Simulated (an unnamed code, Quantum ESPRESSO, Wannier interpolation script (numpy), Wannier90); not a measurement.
# Spin Hall response of NbRe, part 2 of 2

Wanted: a Wannier model of NbRe with spin–orbit coupling and its spin Hall conductivity.

Quantum ESPRESSO and Wannier90; PBE, plane waves, spinors with spin–orbit coupling; Wannier interpolation.

So far. Step 2 (The state with spin–orbit coupling): The run, held to time reversal, converged; its Fermi energy lies at 21.28 eV on this program's zero.

**7. Check of the interpolation**

Level of this step: PBE plane-wave DFT on spinors with spin-orbit coupling, PseudoDojo norm-conserving fully relativistic potentials; Wannier interpolation (Wannier90).

Before any sum the model is held against the path.

Contents of w.win:

```
(the same file with)
geninterp = true
```

Started as:

```bash
$ OMP_NUM_THREADS=1 postw90.x w > geninterp.out
```

Log:

```text
[excerpt: banners, tables of k-points and intermediate centres left out]
                                    SYSTEM
                                    ------
                              Lattice Vectors (Ang)
                    a_1     1.593354  -2.261682   0.000000
                    a_2     1.593354   2.261682   0.000000
                    a_3     0.000000   0.000000   4.530293
                   Unit Cell Volume:      32.65128  (Ang^3)
                        Reciprocal-Space Vectors (Ang^-1)
                    b_1     1.971685  -1.389051   0.000000
                    b_2     1.971685   1.389051  -0.000000
                    b_3    -0.000000   0.000000   1.386927
 *----------------------------------------------------------------------------*
 |   Site       Fractional Coordinate          Cartesian Coordinate (Ang)     |
 +----------------------------------------------------------------------------+
 | nb   1   0.00000   0.00000   0.00000   |    0.00000   0.00000   0.00000    |
 | re   1   0.50000   0.50000   0.50000   |    1.59335   0.00000   2.26515    |
 *----------------------------------------------------------------------------*
 *-------------------------------- POSTW90 -----------------------------------*
 |  Number of Wannier Functions               :                36             |
 |  Number of electrons per state             :                 1             |
 |  Scissor shift applied to conduction bands :             0.000             |
 |  Number of valence bands                   :       not defined             |
 |  Fermi energy (eV)                         :             0.000             |
 |  Output verbosity (1=low, 5=high)          :                 1             |
 |  Timing Level (1=low, 5=high)              :                 1             |
[... cut ...]
 *----------------------------------------------------------------------------*
 *------------------------Generic Band Interpolation--------------------------*
 |  Compute Properties at given k-points      :                 T             |
 |  Calculate band gradients                  :                 F             |
 |  Write data into a single file             :                 T             |
 *----------------------------------------------------------------------------*
 *---------------------------------- K-MESH ----------------------------------*
 +----------------------------------------------------------------------------+
 |                    Distance to Nearest-Neighbour Shells                    |
 |                    ------------------------------------                    |
 |          Shell             Distance (Ang^-1)          Multiplicity         |
 |          -----             -----------------          ------------         |
 +----------------------------------------------------------------------------+
 | The b-vectors are chosen automatically                                     |
 | The following shells are used:                       1,  2,  3             |
 +----------------------------------------------------------------------------+
 |                        Shell   # Nearest-Neighbours                        |
 |                        -----   --------------------                        |
 |                          1               2                                 |
 |                          2               4                                 |
 |                          3               2                                 |
 +----------------------------------------------------------------------------+
 | Completeness relation is fully satisfied [Eq. (B1), PRB 56, 12847 (1997)]  |
 +----------------------------------------------------------------------------+
 |                  b_k Vectors (Ang^-1) and Weights (Ang^2)                  |
 |                  ----------------------------------------                  |
 |            No.         b_k(x)      b_k(y)      b_k(z)        w_b           |
 |            ---        --------------------------------     --------        |
 +----------------------------------------------------------------------------+
 |                           b_k Directions (Ang^-1)                          |
 |                           -----------------------                          |
 |            No.           x           y           z                         |
 |            ---        --------------------------------                     |
 +----------------------------------------------------------------------------+
 Reading restart information from file w.chk :
 written on   at 21:30:37 ... done
 *---------------------------------------------------------------------------*
 |                      Generic Band Interpolation routines                  |
 *---------------------------------------------------------------------------*
 |                                All done.                                  |
 *---------------------------------------------------------------------------*
 *===========================================================================*
 *===========================================================================*
 All done: postw90 exiting
```

Wannier model against the run's bands. The electronic bands at the labelled points (eV, zero at the Fermi level; # counts the bands kept):

```tsv
point	#9	#10	#11	#12	#13	#14	#15	#16
Γ	-1.22	-1.22	-0.82	-0.82	1.11	1.11	1.18	1.18
halfway	-2.10	-2.10	-0.95	-0.95	0.75	0.75	1.45	1.45
Y	0.79	0.79	1.82	1.82	2.75	2.75	3.86	3.86
halfway	0.13	0.13	1.93	1.93	2.79	2.79	3.39	3.39
C0	-1.14	-1.14	1.67	1.67	2.12	2.12	2.30	2.30
halfway	-2.04	-2.04	-1.59	-1.59	0.68	0.68	1.76	1.76
Σ0	-1.14	-1.14	1.67	1.67	2.12	2.12	2.30	2.30
halfway	-1.29	-1.29	-0.90	-0.90	-0.65	-0.65	0.28	0.28
Γ	-1.22	-1.22	-0.82	-0.82	1.11	1.11	1.18	1.18
halfway	-1.18	-1.18	-0.65	-0.65	-0.35	-0.35	0.91	0.91
Z	-1.50	-1.50	-1.21	-1.21	0.33	0.33	0.55	0.55
```

The same for DFT:

```tsv
point	#9	#10	#11	#12	#13	#14	#15	#16
Γ	-1.22	-1.22	-0.82	-0.82	1.11	1.11	1.18	1.18
Y	0.93	0.93	1.82	1.82	2.75	2.75	3.71	3.71
C0	-1.12	-1.12	1.69	1.69	2.11	2.11	2.31	2.31
Σ0	-1.12	-1.12	1.69	1.69	2.11	2.11	2.31	2.31
Γ	-1.22	-1.22	-0.82	-0.82	1.11	1.11	1.18	1.18
Z	-1.50	-1.50	-1.12	-1.12	0.33	0.33	0.55	0.55
```

This step gave:

* miss along the path near the Fermi energy, r.m.s.: 0.0314 eV
* miss along the path near the Fermi energy, largest: 0.1457 eV

**8. Berry-phase sums**

Now the model is summed over the zone. Several meshes show the convergence; the finer ones use the symmetry of the state to skip equivalent points.

A script takes Wannier90's subspace and gauge as they are, with no iterations of its own, and reads the exact spin matrices. Pairs of states closer than 0.02 eV are damped in the spin and orbital sums (the key broadening serves the optics alone). Meshes are rounded to multiples of the Wannier mesh, and the results are averaged over the point group, which imposes its zeros and equalities. The key l_leaves_out drops the listed p shells from the orbital operator. 

Contents of berry.in:

```
seed = w
model = wannier90
reduce_mesh = true
fermi_energy = 21.27891
temperature = 300
threads = 2
electrons = 12
meshes = 20 20 12  40 40 24  60 60 36
outer_window = 12.55 61.81
frozen_window = 12.55 24.28
l_leaves_out = 2 5  # p shells of the metals
broadening = 0.05
```

Started as:

```bash
$ python berry.py berry.in
```

Log:

```text
Wannier interpolation of Berry-phase quantities

 bands 74, functions 36, k-points 75 (5 5 3), neighbours 8
 states in the outer window: 68 to 72; frozen: 16 to 20
 subspace: Omega_I = 33.1315 A^2 [...]; least singular value of the projections 3.99e-02; [...]; share on the trial orbitals 0.9682
 total spread 56.1692 A^2
   n      centre (A)                     spread (A^2)
   1    0.0000    0.0000    0.0000     2.3008
   2    0.0000    0.0000    0.0000     2.3008
   3    0.0000    0.0000    0.0000     2.3217
   4    0.0000    0.0000    0.0000     2.3217
   5    0.0000    0.0000    0.0000     2.3089
   6    0.0000    0.0000    0.0000     2.3089
[...]
sums are averaged over 16 operations of the point group (8 with time reversal)
 Fermi level of the model for 12 electrons at 300 K: 21.3431 eV (+64 meV from the typed one)
 model ready after 7 s

 anomalous Hall conductivity at the Fermi level (S/cm)
   mesh            T = 0: yz          zx          xy    |  T: yz          zx          xy       seconds   points summed
   20   20   12          0.0         0.0         0.0  |         0.0         0.0         0.0       5.8      4800
   40   40   24          0.0         0.0         0.0  |         0.0         0.0         0.0       9.4      7875
   60   60   36          0.0         0.0         0.0  |         0.0         0.0         0.0      26.7     22575
 mesh 20 20 12: spin Hall z:xy x:yz y:zx    -233.0    -403.0    -275.5; orbital    4368.4    3693.7    5191.2; Nernst   0.000   0.000   0.000
 mesh 40 40 24: spin Hall z:xy x:yz y:zx    -223.7    -392.4    -285.9; orbital    4369.3    3692.7    5236.2; Nernst   0.000   0.000   0.000
 mesh 60 60 36: spin Hall z:xy x:yz y:zx    -217.5    -389.7    -286.6; orbital    4359.9    3691.8    5240.3; Nernst   0.000   0.000   0.000
 largest part removed by the averaging on the shifted mesh 20 20 12 (noise of model and mesh): ahc 0, shc 14, ohc 46

 at the Fermi level, T = 300 K: states below 12.001, density of states 1.131 /eV a cell
[...]
plasma energies xx yy zz (eV):    6.715    7.106    7.021
[...]
spin Hall conductivity ((hbar/e) S/cm); rows current, columns field
   x         0.0        0.0        0.0
             0.0        0.0     -389.7
             0.0      356.0        0.0
   y         0.0        0.0      365.3
             0.0        0.0        0.0
          -286.6        0.0        0.0
   z         0.0     -217.5        0.0
           275.7        0.0        0.0
             0.0        0.0        0.0
 orbital (atom-centred) Hall conductivity ((hbar/e) S/cm); rows current, columns field
   x         0.0        0.0        0.0
             0.0        0.0     3691.8
             0.0    -5054.5        0.0
   y         0.0        0.0    -4663.9
             0.0        0.0        0.0
          5240.3        0.0        0.0
   z         0.0     4359.9        0.0
         -4611.6        0.0        0.0
             0.0        0.0        0.0
[...]
done after 49 s
```

Elapsed: 49 s, on 2 threads; peak memory 0.4 GiB; 96 s of CPU time.

Counting electrons on the dense mesh moves the Fermi energy by +64 meV from the typed one; the mesh and smearing of the self-consistent run and the miss of the model all enter. All sums of the script use the moved value.

The model follows the run's bands within 1.5 eV of the Fermi energy to 31 meV r.m.s. and 146 meV at worst, inside the 50 and 400 meV that were set as limits.

On the meshes from coarse to fine the spin Hall component z:xy at 300 K reads -233, -224 and -218 (hbar/e) S/cm. The last step changes it by about 3 %, in the same direction as the step before and not much less, so it is still drifting.

T = 300 K, mesh [60, 60, 36]. Spin Hall conductivity against shift of the Fermi energy, zero at the neutral filling; values in (hbar/e) S/cm:

```tsv
shift of the Fermi energy (eV)	z:xy	x:yz	y:zx
-1.50	-408	-110	-281
-1.40	-351	-245	-526
-1.35	-322	-334	-556
-1.25	-318	-486	-531
-1.20	-350	-531	-535
-1.10	-423	-532	-646
-1.00	-475	-527	-741
-0.95	-493	-544	-759
-0.85	-529	-516	-801
-0.75	-490	-389	-709
-0.70	-452	-293	-545
-0.60	-390	-191	-354
-0.55	-372	-177	-276
-0.45	-481	-193	-204
-0.35	-532	-320	-260
-0.30	-472	-357	-281
-0.20	-350	-386	-291
-0.10	-262	-389	-294
-0.05	-236	-391	-290
0.00	-218	-390	-287
0.05	-206	-386	-285
0.10	-204	-379	-291
0.20	-233	-356	-313
0.30	-315	-301	-343
0.35	-330	-261	-345
0.45	-83.8	-159	-276
0.55	-53.5	-79.3	-203
0.60	-94	-59	-171
0.70	-88.3	-9.3	-112
0.75	-64	16.2	-88.5
0.85	9.4	77.6	-34.8
0.95	76.9	168	39.4
1.00	135	236	91.1
1.10	251	356	269
1.20	290	378	476
1.25	279	380	531
1.35	251	335	507
1.40	229	320	488
1.50	192	323	490
```

**9. Spin Hall conductivity by postw90**

postw90 gives one component by its own formula, as a check of size and sign.

Contents of w.win:

```
(the same file with)
berry = true
berry_task = shc
shc_method = qiao
berry_kmesh = 15 15 9
shc_alpha = 1
shc_beta = 2
shc_gamma = 3
kubo_adpt_smr = false
kubo_smr_fixed_en_width = 0.02
fermi_energy_min = 20.2789
fermi_energy_max = 22.2789
fermi_energy_step = 0.1
```

Started as:

```bash
$ OMP_NUM_THREADS=1 mpirun -n 2 postw90.x w > shc.out
```

Log:

```text
[excerpt: banners, tables of k-points and intermediate centres left out]
                                    SYSTEM
                                    ------
                              Lattice Vectors (Ang)
                    a_1     1.593354  -2.261682   0.000000
                    a_2     1.593354   2.261682   0.000000
                    a_3     0.000000   0.000000   4.530293
                   Unit Cell Volume:      32.65128  (Ang^3)
                        Reciprocal-Space Vectors (Ang^-1)
                    b_1     1.971685  -1.389051   0.000000
                    b_2     1.971685   1.389051  -0.000000
                    b_3    -0.000000   0.000000   1.386927
 *----------------------------------------------------------------------------*
 |   Site       Fractional Coordinate          Cartesian Coordinate (Ang)     |
 +----------------------------------------------------------------------------+
 | nb   1   0.00000   0.00000   0.00000   |    0.00000   0.00000   0.00000    |
 | re   1   0.50000   0.50000   0.50000   |    1.59335   0.00000   2.26515    |
 *----------------------------------------------------------------------------*
 *-------------------------------- POSTW90 -----------------------------------*
 |  Number of Wannier Functions               :                36             |
 |  Number of electrons per state             :                 1             |
 |  Scissor shift applied to conduction bands :             0.000             |
 |  Number of valence bands                   :       not defined             |
 |  Fermi energy     :      21 steps from   20.279 to   22.279 eV             |
 |  Output verbosity (1=low, 5=high)          :                 1             |
 |  Timing Level (1=low, 5=high)              :                 1             |
[... cut ...]
 +----------------------------------------------------------------------------+
 | Completeness relation is fully satisfied [Eq. (B1), PRB 56, 12847 (1997)]  |
 +----------------------------------------------------------------------------+
 |                  b_k Vectors (Ang^-1) and Weights (Ang^2)                  |
 |                  ----------------------------------------                  |
 |            No.         b_k(x)      b_k(y)      b_k(z)        w_b           |
 |            ---        --------------------------------     --------        |
 +----------------------------------------------------------------------------+
 |                           b_k Directions (Ang^-1)                          |
 |                           -----------------------                          |
 |            No.           x           y           z                         |
 |            ---        --------------------------------                     |
 +----------------------------------------------------------------------------+
 Reading restart information from file w.chk :
 written on   at 21:30:37 ... done
 Reading overlaps from w.mmn in get_AA_R
 Reading spin matrices from w.spn in get_SS_R : Created
 Reading spin matrices from w.spn in get_SHC_R : Created
 Reading overlaps from w.mmn in get_SHC_R
 Properties calculated in module  b e r r y
   * Spin Hall Conductivity
     Qiao's SHC (Phys.Rev.B 98.214402)
     Fermi energy scan
 Calculation started
   k-points       wall      diff
 Interpolation grid: 15 15 9
 Using fixed smearing
       fixed smearing width    0.020 eV
 Output data files related to Spin Hall conductivity:
   * w-shc-fermiscan.dat
 All done: postw90 exiting
```

T = 0 K, mesh [15, 15, 9]. Table of spin Hall conductivity, z:xy by shift of the Fermi energy, zero at the Fermi energy typed for the model:

```tsv
shift of the Fermi energy (eV)	spin Hall conductivity, z:xy ((hbar/e) S/cm)
-1.000	-502
-0.900	-502
-0.800	-549
-0.700	-957
-0.600	-515
-0.500	-443
-0.400	-665
-0.300	-363
-0.200	-376
-0.100	-287
0.000	-269
0.100	-125
0.200	-138
0.300	-301
0.400	-318
0.500	-477
0.600	-127
0.700	-721
0.800	235
0.900	-242
1.000	-118
```

The scan is centred on the Fermi energy typed for the model. At zero temperature and on this coarse mesh it is a rough check: at zero shift it gives -269, and the dense sum at 300 K gave -218 for this component, at a Fermi energy moved by +64 meV.

**10. By hand**

The volume an atom is 16.33 Å³, and its cube root, d = 2.54 Å, serves as a length scale. One conductance quantum over that length gives (e²/h)/d = 3.874×10⁻⁵ S / 2.54×10⁻⁸ cm = 1525 S/cm. The computed -218 (ħ/e) × S/cm is -0.14 of that. For a sample with a resistivity of 50 μΩ cm (σ = 2×10⁴ S/cm, a value assumed for the example) the spin Hall angle, θ = (2e/ħ) σ_s/σ, would be 2 × -218/20000 = -2.2 %; authors who leave out the factor 2 quote half of that.

**11. Summary of results**

```json
{
 "spin Hall conductivity z:xy (spin:current,field) at 300 K": "-218 (hbar/e) S/cm",
 "orbital Hall conductivity z:xy at 300 K, atom-centred L of d and f shells and p of p-block atoms": "4360 (hbar/e) S/cm",
 "Wannier functions": "36, miss along the path 31 meV r.m.s. near the Fermi energy"
}
```

**Reading.** The spin Hall conductivity z:xy is -218 (hbar/e) S/cm. Within ±1.0 eV this spin Hall component is largest in size, about -542, with the Fermi energy shifted by -0.40 eV, and it changes sign in that range; away from zero shift the mesh wasn't checked. The largest component of the tensor is another one, x:yz with -390 on the last mesh and -392 on the one before. Along the transition series the intrinsic spin Hall conductivity tends to be negative up to about seven s and d electrons an atom and positive beyond, following the sign of L·S. This crystal has 6, and its sign follows the trend. Only the intrinsic part is computed; wherever there are carriers, scattering adds side-jump and skew parts of either sign. The cell comes from a database of computed structures and need not be a phase that has been made.

[Logs and program files are shortened in this print: banners, set-up blocks, solver, clock and traceback lines can be left out without a mark of their own.]

[Logs are printed without paths, hosts, clocks, repeated set-up lines and the standing remarks that a program may print on its own settings, such as how far it seeks lower states.]

[Hosts, paths, dates, database ids (printed as entryN), source tags and the programs' standing remarks are cut or masked in the printed files.]

[Where a cell is said to come from a database of computed structures, the database is the Materials Project.]

[Lattice constants of own cells that a recipe calls measured were typed without a cited source.]

[This study's Quantum ESPRESSO runs used version 7.5.]
